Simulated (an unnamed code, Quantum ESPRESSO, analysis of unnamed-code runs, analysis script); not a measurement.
Entries from a set of simulations; values are calculated unless marked as measured.

**H_i in Li2O (Fm-3m): levels and formation energies (Quantum ESPRESSO)**

The cell holds 82 atoms: 54 Li, 27 O and 1 H. Its edges and angles: a = 9.719 Å, b = 9.719 Å, c = 9.719 Å, α = 60.0°, β = 60.0°, γ = 60.0°. It derives from Li2O (space group Fm-3m). Nearest the centre at fractional (0.708, 0.375, 0.708): Li71 at 1.00 Å, O72 at 1.02 Å, H82 at 1.88 Å, Li34 at 1.89 Å, Li40 at 1.89 Å, Li58 at 1.93 Å, Li44 at 2.48 Å, Li62 at 2.51 Å.

- method: Quantum ESPRESSO plane-wave DFT, PBEsol, GBRV 1.5 PBEsol potentials; relaxation of all atoms of a defect supercell (and 2 further levels or steps)
- program: Quantum ESPRESSO 7.5 and analysis script
- settings of one run: k points one point (1/4, 1/4, 1/4), cutoff 544.228 eV, 167 bands, valence Li: 3.0, H: 1.0, O: 6.0 e, potential kinds Li: us, H: us, O: us, pp set GBRV 1.5 PBEsol, ecut scale 0.9, cell from relaxed with Quantum ESPRESSO at this level in an earlier run
- cost: 3 runs, 6.4 min in all on 4 MPI ranks of Intel Xeon Platinum 8488C (Sapphire Rapids), shared host (the runs of this entry)
- notes: The program’s warnings: the system is metallic, specify occupations. Keep in mind: one k-point off the zone centre stands for the whole zone; the host was not tested for a distortion of lower energy; PBEsol makes the gap too small and tends to spread out bound carriers.
- gap of the host: 4.89 eV
- level (plus 1/minus 1): 2.63 eV above the valence top
- formation energy at charge plus 1, Fermi level at the valence top, the exchanged atoms from their elements: -0.99 eV
- formation energy at charge 0, Fermi level at the valence top, the exchanged atoms from their elements: 2.18 eV
- formation energy at charge minus 1, Fermi level at the valence top, the exchanged atoms from their elements: 4.28 eV

With Quantum ESPRESSO, H_i has (+1/−1) at 2.63 eV above the valence top, in a gap of 4.89 eV (charges −1 to +1 were run). The largest correction, 0.297 eV at charge +1, is 0.323 eV from the point charge and -0.026 eV from the shift.

[Hosts, paths, dates, database ids (printed as entryN), source tags and the programs' standing remarks are cut or masked in the printed files.]
